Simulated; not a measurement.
# Glassy 71SiO2-29BaO (mol %) (65 atoms): where an added charge goes

Aim: add and remove one electron in glassy 71SiO2-29BaO (mol %) (65 atoms), with atoms held and relaxed, and read trapping energy and localisation.

Calculated with an electronic-structure code; Kohn-Sham DFT, PBEsol, PAW (set soft_1), plane waves.

## (1) The starting structure

The cell holds 65 atoms: 17 Si, 7 Ba and 41 O. Its edges and angles: a = 10.034 Å, b = 10.034 Å, c = 10.034 Å, α = 90.0°, β = 90.0°, γ = 90.0°. 65 atoms (17 Si, 7 Ba, 41 O) placed at random at 3.34 g/cm³, melted at 4000 K for 10 ps at fixed volume with the Morse and Coulomb pair potential with partial charges (Pedone, Malavasi, Menziani, Cormack and Segre, J. Phys. Chem. B 110, 11780 (2006)). Quenched from 4000 K to 300 K at 100 K/ps and fixed volume, held 10 ps at zero pressure.

Limits known from the start: The quench rate of 100 K/ps far exceeds what a furnace or splat quench reaches, so expect more defects and frozen-in strain than in a real sample. The starting topology of bonds comes from the classical model, and needn't be the one that DFT or experiment would give. Sampling is at Γ alone, for a cell whose shortest periodic width is 10 Å. The levels lack spin–orbit coupling, which is large for the heavy elements here.

## (2) Single point at the start

The forces at the start show how far the geometry lies from a minimum of this functional.

Contents of input.yaml:

```yaml
crystal:
  lattice:
    - [10.03371, 0.0, 0.0]
    - [0.0, 10.03371, 0.0]
    - [0.0, 0.0, 10.03371]
  atoms:
    - { symbol: Si, position: [0.11357, 0.99035, 0.42734] }
    - { symbol: Si, position: [0.4902, 0.21022, 0.30384] }
    - { symbol: Si, position: [0.25095, 0.2477, 0.52964] }
    - { symbol: Si, position: [0.0467, 0.48182, 0.54924] }
    - { symbol: Si, position: [0.54821, 0.71713, 0.21064] }
    - { symbol: Si, position: [0.96962, 0.06284, 0.90884] }
    - { symbol: Si, position: [0.91392, 0.34984, 0.3108] }
    - { symbol: Si, position: [0.28025, 0.8308, 0.6367] }
    - { symbol: Si, position: [0.33618, 0.2511, 0.05704] }
    - { symbol: Si, position: [0.71901, 0.49058, 0.10124] }
    - { symbol: Si, position: [0.70752, 0.21737, 0.95245] }
    - { symbol: Si, position: [0.30381, 0.75517, 0.03465] }
    - { symbol: Si, position: [0.16739, 0.01213, 0.12585] }
    - { symbol: Si, position: [0.54347, 0.6739, 0.53184] }
    - { symbol: Si, position: [0.8237, 0.05501, 0.40665] }
    - { symbol: Si, position: [0.27685, 0.10702, 0.79791] }
    - { symbol: Si, position: [0.63683, 0.99748, 0.17784] }
    - { symbol: Ba, position: [0.94289, 0.72832, 0.25714] }
    - { symbol: Ba, position: [0.34876, 0.48686, 0.78065] }
    - { symbol: Ba, position: [0.60452, 0.93869, 0.76737] }
    - { symbol: Ba, position: [0.70333, 0.34309, 0.58931] }
    - { symbol: Ba, position: [0.29533, 0.51108, 0.29004] }
    - { symbol: Ba, position: [0.04212, 0.45576, 0.97876] }
    - { symbol: Ba, position: [0.91591, 0.73325, 0.72655] }
    - { symbol: O, position: [0.73105, 0.06742, 0.536] }
    - { symbol: O, position: [0.26638, 0.91969, 0.03454] }
    - { symbol: O, position: [0.19863, 0.73442, 0.71687] }
    - { symbol: O, position: [0.86822, 0.18849, 0.93292] }
    - { symbol: O, position: [0.61152, 0.85281, 0.13558] }
    - { symbol: O, position: [0.88153, 0.95908, 0.83365] }
    - { symbol: O, position: [0.65951, 0.09836, 0.05295] }
    - { symbol: O, position: [0.01437, 0.47569, 0.705] }
    - { symbol: O, position: [0.92657, 0.4098, 0.46817] }
    - { symbol: O, position: [0.28986, 0.21636, 0.67806] }
    - { symbol: O, position: [0.61182, 0.28652, 0.36149] }
    - { symbol: O, position: [0.05667, 0.62325, 0.47693] }
    - { symbol: O, position: [0.41554, 0.77459, 0.58211] }
    - { symbol: O, position: [0.4002, 0.70326, 0.92606] }
    - { symbol: O, position: [0.64644, 0.22652, 0.81043] }
    - { symbol: O, position: [0.15943, 0.69892, 0.06104] }
    - { symbol: O, position: [0.36806, 0.23664, 0.42084] }
    - { symbol: O, position: [0.20363, 0.90507, 0.52274] }
    - { symbol: O, position: [0.51704, 0.05796, 0.27053] }
    - { symbol: O, position: [0.5984, 0.5838, 0.15404] }
    - { symbol: O, position: [0.80131, 0.5812, 0.00276] }
    - { symbol: O, position: [0.15414, 0.9646, 0.27634] }
    - { symbol: O, position: [0.0544, 0.37624, 0.25085] }
    - { symbol: O, position: [0.28756, 0.40001, 0.02146] }
    - { symbol: O, position: [0.12395, 0.10637, 0.84477] }
    - { symbol: O, position: [0.17681, 0.38871, 0.52842] }
    - { symbol: O, position: [0.57809, 0.71881, 0.36979] }
    - { symbol: O, position: [0.38654, 0.73058, 0.1851] }
    - { symbol: O, position: [0.44554, 0.27381, 0.17185] }
    - { symbol: O, position: [0.32642, 0.96804, 0.74277] }
    - { symbol: O, position: [0.95514, 0.96452, 0.4426] }
    - { symbol: O, position: [0.02307, 0.00619, 0.05228] }
    - { symbol: O, position: [0.47524, 0.53488, 0.53714] }
    - { symbol: O, position: [0.87687, 0.19634, 0.34269] }
    - { symbol: O, position: [0.36521, 0.17315, 0.9147] }
    - { symbol: O, position: [0.82124, 0.45128, 0.21825] }
    - { symbol: O, position: [0.22248, 0.1579, 0.12429] }
    - { symbol: O, position: [0.75756, 0.98416, 0.28035] }
    - { symbol: O, position: [0.14666, 0.14254, 0.4852] }
    - { symbol: O, position: [0.67479, 0.35781, 0.03018] }
    - { symbol: O, position: [0.67314, 0.687, 0.62028] }
kpoints:
  mp_grid: { grid: [1, 1, 1] }
hamiltonian:
  xc: pbesol
  pseudopotentials: { kind: paw, paw: { folder: soft_1 }, xc_functional: pbe }
scf:
  occupations: { method: gaussian, width: 0.05 }
output:
  forces: true
```

Run with:

```sh
dft run input.yaml --threads 4 --pin off --max-ram 8192MiB --backend cpu --events-out ev --progress --plain --runs-dir out
```

Numbers of over 12 decimals in the logs are rounded to 6 here.

Output:

```text
Engine: dft, x86_64-unknown-linux-gnu
Pseudopotentials: kind: paw
Pseudopotential: Si, paw, valence charge 4, recommended cutoff 420 eV (normal), soft_1/Si.paw
Pseudopotential: Ba, paw, valence charge 10, recommended cutoff 420 eV (normal), soft_1/Ba.paw
Pseudopotential: O, paw, valence charge 6, recommended cutoff 420 eV (normal), soft_1/O.paw
Functional definition: PBEsol
  exchange = pbesol_x
  correlation = pbesol_c
Crystal: 65 atoms, lattice volume = 1010.147 Å³
Basis set: ecut = 420 eV, 19837 PW (Γ), exchange–correlation on 144×144×144 points (8 copies of the dense FFT grid, shifted against one another)
Bands: 257, of which v1, the nominal top of the filled ones, is band 192 counted from 1 (191 counted from 0)
Symmetry: 1 space group operations
Space group: P1 (ITA 1), of the structure as read, at distance tolerance 1.0e-4 Å
k-points: 1
Non-local potential: Si, projectors of the file, l = 0: 2, l = 1: 2, l = 2: 1
Non-local potential: Ba, projectors of the file, l = 0: 3, l = 1: 2, l = 2: 2, l = 3: 2
Non-local potential: O, projectors of the file, l = 0: 2, l = 1: 2, l = 2: 1
PAW form: soft (Blöchl's): semilocal exchange-correlation on the pseudo side does not see the compensation charge
PAW frozen core: Si, regenerated for the run's functional, and the local potential with it (the file was generated under x = pbe(κ = 0.804, μ = 0.219515), c = pbe(β = 0.066725))
PAW frozen core: Ba, regenerated for the run's functional, and the local potential with it (the file was generated under x = pbe(κ = 0.804, μ = 0.219515), c = pbe(β = 0.066725))
PAW frozen core: O, regenerated for the run's functional, and the local potential with it (the file was generated under x = pbe(κ = 0.804, μ = 0.219515), c = pbe(β = 0.066725))
PAW one-centre angular grid: Si, 110 points (default); XC on 64 Gauss nodes
PAW one-centre angular grid: Ba, 194 points (default); XC on 64 Gauss nodes
PAW one-centre angular grid: O, 110 points (default); XC on 64 Gauss nodes
Initial density: superposition of atomic densities (chi_scale 0.1, normalization cell, long waves 17 % of neutral atoms (reshape's long-wave potential 1.17 eV rms, cloud 2.81 Å wide))
Initial wavefunctions: pseudopotential atomic-orbital guess
Functional: x = pbesol(κ = 0.804, μ = 0.123457), c = pbesol(β = 0.046)
SCF iter   1: F=—  HF=-74710.665730 eV  |F-HF|=—  |Δ(HF+E_count)|=         —  Δρ=7.53e-2  dr2=1.08e2  ethr=3.10e-3  ⟨swp⟩=10.0  Hψ=1539  notcnv=0  defer=51
preconditioner: auto → LDOS  [insulator: Δε(μ)=0.110 eV  Ē_g=12.267 eV  σ=0.050 eV  W_gap=0.88  n_scr=202 (ndim 8)  ℏωp=22.5 eV  f_vac=0.018  D(μ)=13.52/eV (n_scr^D=80)  ε∞_Penn≈4.4  β→1.0]
SCF iter   2: F=—  HF=-74706.615668 eV  |F-HF|=—  |Δ(HF+E_count)|=    4.05e0  Δρ=1.14e-1  dr2=1.18e2  ethr=3.10e-3  ⟨swp⟩=7.0  Hψ=731  notcnv=0  defer=59
preconditioner: auto → Resta (q_TF=auto, 2.322 Å⁻¹)  ε∞=3.4  [insulator: Δε(μ)=0.851 eV  Ē_g=14.648 eV  σ=0.050 eV  W_gap=1.00  n_scr=202 (ndim 8)  ℏωp=22.5 eV  f_vac=0.127  D(μ)=0.00/eV (n_scr^D=0)  ε∞_Penn≈3.4  β→0.5]
SCF iter   3: F=—  HF=-74676.608185 eV  |F-HF|=—  |Δ(HF+E_count)|=    3.00e1  Δρ=1.95e-2  dr2=6.36e0  ethr=3.10e-3  ⟨swp⟩=4.0  Hψ=622  notcnv=0  defer=61
SCF iter   4: F=—  HF=-74675.167959 eV  |F-HF|=—  |Δ(HF+E_count)|=    1.44e0  Δρ=8.68e-3  dr2=1.11e0  ethr=1.66e-3  ⟨swp⟩=4.0  Hψ=420  notcnv=0  defer=26
automatic band count: iteration 4 solves 222 bands in place of 257: the levels show a gap, and the empty bands left out lie too high to hold charge; the band table lists the bands solved (type scf.n_extra_bands for more)
SCF iter   5: F=—  HF=-74674.964432 eV  |F-HF|=—  |Δ(HF+E_count)|=   2.04e-1  Δρ=3.61e-3  dr2=1.83e-1  ethr=2.90e-4  ⟨swp⟩=6.0  Hψ=358  notcnv=0  defer=26
SCF iter   6: F=—  HF=-74674.952792 eV  |F-HF|=—  |Δ(HF+E_count)|=   1.16e-2  Δρ=1.28e-3  dr2=1.57e-2  ethr=4.77e-5  ⟨swp⟩=4.0  Hψ=417  notcnv=0  defer=26
SCF iter   7: F=—  HF=-74674.960458 eV  |F-HF|=—  |Δ(HF+E_count)|=   7.67e-3  Δρ=9.69e-4  dr2=7.75e-3  ethr=4.08e-6  ⟨swp⟩=2.0  Hψ=384  notcnv=0  defer=26
SCF iter   8: F=—  HF=-74674.960411 eV  |F-HF|=—  |Δ(HF+E_count)|=   4.67e-5  Δρ=1.86e-4  dr2=4.04e-4  ethr=2.02e-6  ⟨swp⟩=2.0  Hψ=352  notcnv=0  defer=26
SCF iter   9: F=—  HF=-74674.960970 eV  |F-HF|=—  |Δ(HF+E_count)|=   5.59e-4  Δρ=1.32e-4  dr2=1.51e-4  ethr=1.05e-7  ⟨swp⟩=2.0  Hψ=377  notcnv=0  defer=26
SCF iter  10: F=—  HF=-74674.960980 eV  |F-HF|=—  |Δ(HF+E_count)|=   1.05e-5  Δρ=4.16e-5  dr2=1.82e-5  ethr=3.95e-8  ⟨swp⟩=2.0  Hψ=375  notcnv=0  defer=26
SCF iter  11: F=—  HF=-74674.962248 eV  |F-HF|=—  |Δ(HF+E_count)|=   1.27e-3  Δρ=1.47e-5  dr2=2.38e-6  ethr=4.75e-9  ⟨swp⟩=2.0  Hψ=381  notcnv=0  defer=26
SCF iter  12: F=—  HF=-74674.962251 eV  |F-HF|=—  |Δ(HF+E_count)|=   3.32e-6  Δρ=1.25e-5  dr2=1.32e-6  ethr=6.21e-10  ⟨swp⟩=2.0  Hψ=380  notcnv=0  defer=26
SCF iter  13: F=-74674.962251 eV  HF=-74674.962251 eV  |F-HF|=1.62e-7  |Δ(HF+E_count)|=   2.33e-7  Δρ=2.66e-6  dr2=9.78e-8  ethr=2.60e-11  ⟨swp⟩=4.0  Hψ=966  notcnv=0
SCF 1 converged in 13 iterations: F = -74674.962251 eV  dr2 = 9.78e-8
  greatest PAW one-centre occupation: 0.955 electrons in one spin orbital (limit 2), on the Ba atom at site 20 (counted from 0), in its partial waves of l = 0
SCF converged after 13 iterations
Free energy (F): -74674.962251 eV
Harris-Foulkes:  -74674.962251 eV  (|F-HF|=1.62e-7)
Internal energy: -74674.962251 eV  (E = F + TS)
E sigma→0 (E₀):  -74674.962251 eV
Fermi energy:    6.462142 eV
--- Per-component energies (eV) ---
  E_band       = -1495.037073
  E_kinetic    = 8895.279045
  E_local      = -23965.082054  (includes V_loc(G=0)·N_el)
  E_nonlocal   = 3206.991397
  E_hartree    = 8993.413963
  E_xc         = -5257.963730
  E_vxc        = -5471.041380  (∫ρ·V_xc dr)
  E_paw        = -50705.620692  (= ΣΔE_a)
  E_vpaw       = -2148.049158  (= ΣTr[D̂ρ^β])
  E_aug_tail   = 0.033217  (compensation charges beyond the density's cutoff)
  E_ewald      = -15845.056797
  E_core_change = 3.043399  (= ΣΔE_core)
  E_smearing   = -0.000000  (= −TS)
  E_closure    = -0.000000  (closes the sum)
  Σ components = -74674.962251   (vs F -74674.962251, Δ=0.00e0)
--- Forces (eV/Å), atoms counted from 1 ---
  atom   1  Si     0.60577684     3.06187916     1.74099482
  atom   2  Si     0.89075193     0.27002740     4.99522595
  atom   3  Si     0.32428156    -0.05324962    -2.12997382
  atom   4  Si    -0.76469905     0.63122386     0.17855373
  atom   5  Si    -1.82607439     3.36723489     0.92130239
  atom   6  Si     1.51140543     0.28745087     0.03460741
  atom   7  Si     0.51020417     0.33041418     1.53691771
  atom   8  Si     1.18971615     2.20517925     1.81425756
  atom   9  Si    -1.26382667     0.37873190    -0.93414755
  atom  10  Si     0.66886995     0.85964365    -0.89897512
  atom  11  Si     0.65098293     0.80226070     0.76678380
  atom  12  Si    -0.24416160     1.76935568     1.17748022
  atom  13  Si     0.39653415    -1.61365367    -2.72338907
  atom  14  Si    -0.70450073     1.41751560    -1.13116324
[...]
atom  64  O     -0.55668551    -1.73411930    -0.63133169
  atom  65  O      0.99860364     1.02131267     0.85948411
  max |Σ_I F_I| component: 5.55e-5 eV/Å
```

Elapsed: 7.7 s, on 4 threads of Intel Xeon Platinum 8375C at 2.90GHz (Ice Lake), shared host; peak memory 1.2 GiB.

Reading the cycles: dr2 is the Hartree energy of the density residual (eV), the measure of convergence; HF is the Harris–Foulkes estimate of the energy, which meets the free energy F at convergence.

The r.m.s. force at the start is 1.3 eV/Å.

## (3) Relaxation

The atoms are relaxed in the fixed cell, aiming at the force tolerance of the input.

Contents of input.yaml:

```yaml
crystal:
  lattice:
    - [10.03371, 0.0, 0.0]
    - [0.0, 10.03371, 0.0]
    - [0.0, 0.0, 10.03371]
  atoms:
    [... the 65 atom lines of step 2 ...]
kpoints:
  mp_grid: { grid: [1, 1, 1] }
hamiltonian:
  xc: pbesol
  pseudopotentials: { kind: paw, paw: { folder: soft_1 }, xc_functional: pbe }
scf:
  occupations: { method: gaussian, width: 0.05 }
output:
  forces: true
relax:
  f_tol: 0.05
  max_steps: 120
```

Output:

```text
[...]
Crystal: 65 atoms, lattice volume = 1010.147 Å³
Basis set: ecut = 420 eV, 19837 PW (Γ), exchange–correlation on 144×144×144 points (8 copies of the dense FFT grid, shifted against one another)
Bands: 257, of which v1, the nominal top of the filled ones, is band 192 counted from 1 (191 counted from 0)
Symmetry: 1 space group operations
[...]
k-points: 1
[...]
SCF iter   1: F=—  HF=-74710.665733 eV  |F-HF|=—  |Δ(HF+E_count)|=         —  Δρ=7.53e-2  dr2=1.08e2  ethr=3.10e-3  ⟨swp⟩=10.0  Hψ=1539  notcnv=0  defer=51
[...]
SCF iter   9: F=—  HF=-74674.962213 eV  |F-HF|=—  |Δ(HF+E_count)|=   5.62e-4  Δρ=1.34e-4  dr2=1.55e-4  ethr=1.04e-7  ⟨swp⟩=2.0  Hψ=377  notcnv=0  defer=61
SCF iter  10: F=-74674.962243 eV  HF=-74674.962229 eV  |F-HF|=1.39e-5  |Δ(HF+E_count)|=   1.53e-5  Δρ=4.12e-5  dr2=1.81e-5  ethr=1.63e-8  ⟨swp⟩=3.0  Hψ=950  notcnv=0
SCF 1 converged in 10 iterations: F = -74674.962243 eV  dr2 = 1.81e-5
[...]
relax step   1: F+E_penalty+E_count = -74674.96224259 eV  Δ(F+E_penalty+E_count) = +0.000e0 eV  max|allowed force component| = 4.995e0 eV/Å  Δτ_max = 0.0000 Å  (10 SCF iters, dr2 threshold 6.25e-5 eV, accepted)
[...]
relax step   2: F+E_penalty+E_count = -74677.97168066 eV  Δ(F+E_penalty+E_count) = -3.009e0 eV  max|allowed force component| = 2.739e0 eV/Å  Δτ_max = 0.1956 Å  (6 SCF iters, dr2 threshold 1.00e-4 eV, accepted)
[...]
relax step   3: F+E_penalty+E_count = -74680.15022018 eV  Δ(F+E_penalty+E_count) = -2.179e0 eV  max|allowed force component| = 7.684e-1 eV/Å  Δτ_max = 0.1954 Å  (6 SCF iters, dr2 threshold 1.00e-4 eV, accepted)
relax step   4: F+E_penalty+E_count = -74680.82487695 eV  Δ(F+E_penalty+E_count) = -6.747e-1 eV  max|allowed force component| = 7.159e-1 eV/Å  Δτ_max = 0.1949 Å  (7 SCF iters, dr2 threshold 4.65e-5 eV, accepted)
relax step   5: F+E_penalty+E_count = -74681.18927571 eV  Δ(F+E_penalty+E_count) = -3.644e-1 eV  max|allowed force component| = 5.317e-1 eV/Å  Δτ_max = 0.1959 Å  (7 SCF iters, dr2 threshold 4.03e-5 eV, accepted)
relax step   6: F+E_penalty+E_count = -74681.45142137 eV  Δ(F+E_penalty+E_count) = -2.621e-1 eV  max|allowed force component| = 4.994e-1 eV/Å  Δτ_max = 0.2000 Å  (6 SCF iters, dr2 threshold 1.00e-4 eV, accepted)
relax step   7: F+E_penalty+E_count = -74681.70201094 eV  Δ(F+E_penalty+E_count) = -2.506e-1 eV  max|allowed force component| = 3.681e-1 eV/Å  Δτ_max = 0.2000 Å  (6 SCF iters, dr2 threshold 1.00e-4 eV, accepted)
relax step   8: F+E_penalty+E_count = -74681.82387793 eV  Δ(F+E_penalty+E_count) = -1.219e-1 eV  max|allowed force component| = 1.982e-1 eV/Å  Δτ_max = 0.2000 Å  (6 SCF iters, dr2 threshold 7.36e-5 eV, accepted)
relax step   9: F+E_penalty+E_count = -74681.84593135 eV  Δ(F+E_penalty+E_count) = -2.205e-2 eV  max|allowed force component| = 1.789e-1 eV/Å  Δτ_max = 0.2000 Å  (7 SCF iters, dr2 threshold 1.14e-5 eV, accepted)
relax step  10: F+E_penalty+E_count = -74681.62068191 eV  Δ(F+E_penalty+E_count) = +2.252e-1 eV  max|allowed force component| = 8.581e-1 eV/Å  Δτ_max = 0.2000 Å  (7 SCF iters, dr2 threshold 9.27e-6 eV, rejected (line search))
[...]
relax step  11: F+E_penalty+E_count = -74681.87040257 eV  Δ(F+E_penalty+E_count) = -2.447e-2 eV  max|allowed force component| = 3.093e-2 eV/Å  Δτ_max = 0.0639 Å  (10 SCF iters, accepted)
SCF converged after 10 iterations
Free energy (F): -74681.870403 eV
[...]
Internal energy: -74681.870403 eV  (E = F + TS)
E sigma→0 (E₀):  -74681.870403 eV
Fermi energy:    6.327545 eV
[...]
Σ components = -74681.870403   (vs F -74681.870403, Δ=0.00e0)
--- Forces (eV/Å), atoms counted from 1 ---
  atom   1  Si     0.01047742     0.00140585    -0.01061148
  atom   2  Si    -0.01871150     0.01754367    -0.00725771
  atom   3  Si     0.00321933    -0.02686039     0.00385982
  atom   4  Si     0.00254775     0.00595062     0.00871101
[...]
atom  65  O      0.00577724     0.01000481     0.00821323
  max |Σ_I F_I| component: 5.24e-5 eV/Å
--- Relaxed structure (11 steps of the walk, 10 accepted, 0 SCFs on fresh bases) ---
  F+E_penalty+E_count = -74681.87040257 eV   max|allowed force component| = 3.093e-2 eV/Å
  atoms:
    - { symbol: Si, position: [0.103803, 0.999593, 0.431007] }
    - { symbol: Si, position: [0.477656, 0.207624, 0.297832] }
    - { symbol: Si, position: [0.240596, 0.247880, 0.515613] }
    - { symbol: Si, position: [0.050432, 0.484661, 0.543026] }
[...]
- { symbol: O, position: [0.702898, 0.750362, 0.611902] }
```

The job ended after 49 s (4 threads; peak memory 1.2 GiB).

The relaxation converged after 11 steps, 6.91 eV below its start, with a largest force component of 0.031 eV/Å.

(Continued in part 2 of 5.)

[Logs are printed without paths, hosts, clocks, repeated set-up lines and the standing remarks that a program may print on its own settings, such as how far it seeks lower states.]

[Hosts, paths, dates, database ids (printed as entryN), source tags and the programs' standing remarks are cut or masked in the printed files.]
